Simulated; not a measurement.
# Magnetic state of LiMnO2 from several starts

Wanted: the moments of LiMnO2 and the energy of each order that was tried.

Method: PBEsol with U = 4 eV on Mn d; plane-wave spin-polarised DFT, collinear, PAW, self-consistent single point; PAW set soft_1.

Report form: the programs' logs are mostly left out.

## Step 1: Starting point

It takes space group R-3m (No. 166, trigonal). Conventional cell: a = 3.022 Å, b = 3.022 Å, c = 14.650 Å, α = 90.00°, β = 90.00°, γ = 120.00°. Nearest to Li lie 6 O at 2.20 Å. Nearest to Mn lie 6 O at 2.07 Å. Nearest to O lie 3 Mn at 2.07 Å and 3 Li at 2.20 Å. Farther neighbours and most contacts between anions are not listed.

## Step 2: Start 1: ferro +

The density is converged from the given moments; the state reached depends on that start.

All moments start parallel, the simplest order.

Input file input.yaml:

```yaml
crystal:
  lattice:
    - [1.5111172702, 0.8724439627, 4.8833847127]
    - [-1.5111172702, 0.8724439627, 4.8833847127]
    - [0.0, -1.7448879254, 4.8833847127]
  atoms:
    - { symbol: Li, position: [0.5, 0.5, 0.5] }
    - { symbol: Mn, position: [0.0, 0.0, 0.0], spin: 4.5 }
    - { symbol: O, position: [0.25758, 0.25758, 0.25758] }
    - { symbol: O, position: [0.74242, 0.74242, 0.74242] }
magnetization:
  spin_polarized: true
kpoints:
  mp_grid: { grid: [10, 10, 10] }
hamiltonian:
  xc: pbesol
  hubbard:
    sites: [{ species: Mn, l: d, u_eff: 4.0 }]
    projectors: ortho-atomic
  pseudopotentials: { kind: paw, paw: { folder: soft_1 }, xc_functional: pbe }
scf:
  occupations: { method: fermi_dirac, width: 0.05 }
checkpoint:
  write: ground.run
  compress: false
  write_wavefunctions: false
  write_every: 100000
```

The run is started by

```sh
$ dft run input.yaml --threads 4 --pin off --max-ram 8192MiB --backend cpu --events-out ev --progress --plain --runs-dir out
```

Wall time 22 s (4 threads of Intel Xeon Platinum 8375C at 2.90GHz (Ice Lake), shared host); peak memory 1.5 GiB; 79 s of CPU time.

Site moment by atom:

```csv
atom,site moment (μB)
Li1,0.01
Mn2,3.68
O3,-0.10
O4,-0.10
```

The run ends ferromagnetic, with moments up to 3.68 μB.

## Step 3: Start 2: antiferro q=(0,1/2,1/2) +−

Wavevectors q are in fractions of the reciprocal vectors of the first cell as typed.

Opposed moments come next; the k mesh has the same density, so that energies compare.

The shells start from the occupation matrices of the lowest run so far, in the hope that the orders share one orbital state.

This order needs a doubled cell of 8 atoms.

Input file input.yaml:

```yaml
crystal:
  lattice:
    - [1.5111172702, 0.8724439627, 4.8833847127]
    - [-3.0222345404, 1.7448879254, 9.7667694254]
    - [-1.5111172702, -0.8724439627, 9.7667694254]
  atoms:
    - { symbol: Li, position: [0.5, 0.0, 0.5] }
    - { symbol: Li, position: [0.5, 0.5, 0.5] }
    - { symbol: Mn, position: [0.0, 0.0, 0.0], spin: 4.5 }
    - { symbol: Mn, position: [0.0, 0.5, 0.0], spin: -4.5 }
    - { symbol: O, position: [0.25758, 0.0, 0.25758] }
    - { symbol: O, position: [0.25758, 0.5, 0.25758] }
    - { symbol: O, position: [0.74242, 0.0, 0.74242] }
    - { symbol: O, position: [0.74242, 0.5, 0.74242] }
magnetization:
  spin_polarized: true
kpoints:
  mp_grid: { grid: [10, 5, 10] }
hamiltonian:
  xc: pbesol
  hubbard:
    occupation_matrices:
      a1_more:
        matrix:
          - [0.9974, 0.0, 0.0, 0.0, 0.0]
          - [0.0, 0.8796, 0.0, 0.0, 0.086]
          - [0.0, 0.0, 0.8796, 0.086, 0.0]
          - [0.0, 0.0, 0.086, 0.9325, 0.0]
          - [0.0, 0.086, 0.0, 0.0, 0.9325]
      a1_less:
        matrix:
          - [0.0531, 0.0, 0.0, 0.0, 0.0]
          - [0.0, 0.1252, 0.0, 0.0, -0.0574]
          - [0.0, 0.0, 0.1252, -0.0574, 0.0]
          - [0.0, 0.0, -0.0574, 0.1023, 0.0]
          - [0.0, -0.0574, 0.0, 0.0, 0.1023]
    sites:
      - { site: 2, l: d, u_eff: 4.0, starting_ns: [{ spin: up, occupation_matrix: a1_more }, { spin: down, occupation_matrix: a1_less }] }
      - { site: 3, l: d, u_eff: 4.0, starting_ns: [{ spin: up, occupation_matrix: a1_less }, { spin: down, occupation_matrix: a1_more }] }
    projectors: ortho-atomic
  pseudopotentials: { kind: paw, paw: { folder: soft_1 }, xc_functional: pbe }
scf:
  occupations: { method: fermi_dirac, width: 0.05 }
  lower_state_search: "off"
checkpoint:
  write: ground.run
  compress: false
  write_wavefunctions: false
  write_every: 100000
```

Wall time 9 s (4 threads); peak memory 1 GiB.

Site moment by atom:

```csv
atom,site moment (μB)
Li1,0.00
Li2,0.00
Mn3,3.59
Mn4,-3.59
O5,-0.07
O6,0.07
O7,-0.07
O8,0.07
```

The program warns that the typed orbital occupations were not kept in this run.

The run ends antiferromagnetic, with moments up to 3.59 μB, 4.14 meV an atom above the first run in free energy.

## Step 4: Run 3 (antiferro q=(0,0,1/2) +−)

To compare like with like, the orbital state of the lowest run so far is carried over.

The cell is doubled to 8 atoms to hold this order.

This run holds the same structure in another cell (b 10.372 → 5.186 Å, c 9.921 → 10.372 Å, α 16.9 → 33.9°, β 29.8 → 33.9°).

input.yaml, the sections that differ from step 3:

```yaml
crystal:
  lattice:
    - [1.5111172702, 0.8724439627, 4.8833847127]
    - [-1.5111172702, 0.8724439627, 4.8833847127]
    - [0.0, -3.4897758508, 9.7667694254]
  atoms:
    - { symbol: Li, position: [0.5, 0.5, 0.25] }
    - { symbol: Li, position: [0.5, 0.5, 0.75] }
    - { symbol: Mn, position: [0.0, 0.0, 0.0], spin: 4.5 }
    - { symbol: Mn, position: [0.0, 0.0, 0.5], spin: -4.5 }
    - { symbol: O, position: [0.25758, 0.25758, 0.12879] }
    - { symbol: O, position: [0.25758, 0.25758, 0.62879] }
    - { symbol: O, position: [0.74242, 0.74242, 0.37121] }
    - { symbol: O, position: [0.74242, 0.74242, 0.87121] }
kpoints:
  mp_grid: { grid: [10, 10, 5] }
# magnetization, hamiltonian, scf, checkpoint: as in step 3
```

Wall time 7.5 s (4 threads); peak memory 0.97 GiB; 28 s of CPU time.

Site moment by atom:

```csv
atom,site moment (μB)
Li1,0.00
Li2,0.00
Mn3,3.58
Mn4,-3.58
O5,0.07
O6,-0.07
O7,-0.07
O8,0.07
```

The program warns that the typed orbital occupations were not kept in this run.

The run ends antiferromagnetic, with moments up to 3.58 μB, 5.00 meV an atom above the first run in free energy.

## Step 5: Order 4, typed as antiferro q=(1/2,1/2,1/2) +−

To compare like with like, the orbital state of the lowest run so far is carried over.

This order needs a doubled cell of 8 atoms.

This run holds the same structure in another cell (a 5.186 → 10.372 Å, b 5.186 → 9.921 Å, c 10.372 → 9.921 Å, α 33.9 → 17.5°, β 33.9 → 16.9°, γ 33.9 → 16.9°).

input.yaml, the sections that differ from step 4:

```yaml
crystal:
  lattice:
    - [3.0222345404, 1.7448879254, 9.7667694254]
    - [0.0, 1.7448879254, 9.7667694254]
    - [1.5111172702, -0.8724439627, 9.7667694254]
  atoms:
    - { symbol: Li, position: [0.75, 0.5, 0.5] }
    - { symbol: Li, position: [0.25, 0.5, 0.5] }
    - { symbol: Mn, position: [0.0, 0.0, 0.0], spin: 4.5 }
    - { symbol: Mn, position: [0.5, 0.0, 0.0], spin: -4.5 }
    - { symbol: O, position: [0.87121, 0.25758, 0.25758] }
    - { symbol: O, position: [0.37121, 0.25758, 0.25758] }
    - { symbol: O, position: [0.62879, 0.74242, 0.74242] }
    - { symbol: O, position: [0.12879, 0.74242, 0.74242] }
kpoints:
  mp_grid: { grid: [5, 10, 10] }
# magnetization, hamiltonian, scf, checkpoint: as in step 4
```

Run time: 2.9 s. Hardware: 4 threads; peak memory 0.65 GiB; 11 s of CPU time.

The run ends antiferromagnetic, with moments up to 3.67 μB, 8.48 meV an atom above the first run in free energy.

## Step 6: Energies of the orders

Lowest of the starts tried; no proof of the ground state. Ranking, by row:

```csv
typed order,final state,order kept,energy over the lowest (meV an atom),energy (meV a magnetic atom),largest moment (μB),net moment (μB a cell),atoms
ferro +,ferromagnetic,yes,0,0,3.677,4,4
"antiferro q=(0,1/2,1/2) +-",antiferromagnetic,yes,4.14,16.56,3.59,0,8
"antiferro q=(0,0,1/2) +-",antiferromagnetic,yes,5.001,20.01,3.585,0,8
"antiferro q=(1/2,1/2,1/2) +-",antiferromagnetic,yes,8.478,33.91,3.669,0,8
```

## Step 7: Do the couplings give these energies?

Couplings from a run on the lowest state (constrained moments), the nearest shells, then any above a tenth of the largest J:

```csv
pair,distance (Å),mean J (meV),range within the shell (meV)
Mn–Mn,3.02,2.95,0
Mn–Mn,5.19,0.166,0
Mn–Mn,5.23,0.498,0
Mn–Mn,6.00,0.967,0
Mn–Mn,6.04,3.49,0
Mn–Mn,6.72,0.388,0
Mn–Mn,7.96,0.0354,0
Mn–Mn,8.00,0.00103,0
```

With E = −Σ J e·e over ordered pairs, summed pair by pair out to 11.62 Å, the orders cost (meV a magnetic atom):

```csv
typed order,self-consistent,from the couplings
ferro +,0.0,0.0
"antiferro q=(0,1/2,1/2) +-",16.6,35.7
"antiferro q=(0,0,1/2) +-",20.0,45.8
"antiferro q=(1/2,1/2,1/2) +-",33.9,26.2
```

## Step 8: Summary of results

* lowest state found: ferromagnetic (typed ferro +)
* largest site moment in that state: 3.68 μB
* net moment a cell in that state: 4 μB
* next state: antiferromagnetic, 16.6 meV a magnetic atom higher

In words: Of the runs that finished, the ferromagnetic state from the start «ferro +» lies lowest, with moments up to 3.68 μB, 17 meV a magnetic atom below the next, an antiferromagnetic state. The moments on Mn change by no more than 3 % between the orders, so they keep their size. Some runs did not keep the orbital occupations they were started from; how far that moves their energies was not tested. The couplings rank the orders otherwise than the self-consistent runs; why was not tested.

To bear in mind: Only free energies at a smearing of 0.05 eV are compared; with states at the Fermi level the differences shift at zero width. Only 4 distinct end states were reached, which is no proof of the ground state: further patterns and wavevectors are not in the ranking. The cell is a computed entry of a database, at its computed volume; whether it is the phase that this substance takes at low temperature was not checked, so the results belong to this structure alone. This state has no gap, for one spin at least. Whether the real crystal is a metal was not checked: correlation or a distortion that this level or cell lacks can open a gap in such compounds, and a U can create order in a metal.

[Logs and program files are shortened in this print: banners, set-up blocks, solver, clock and traceback lines can be left out without a mark of their own.]

[Logs are printed without paths, hosts, clocks, repeated set-up lines and the standing remarks that a program may print on its own settings, such as how far it seeks lower states.]

[Hosts, paths, dates, database ids (printed as entryN), source tags and the programs' standing remarks are cut or masked in the printed files.]

[Where a cell is said to come from a database of computed structures, the database is the Materials Project.]
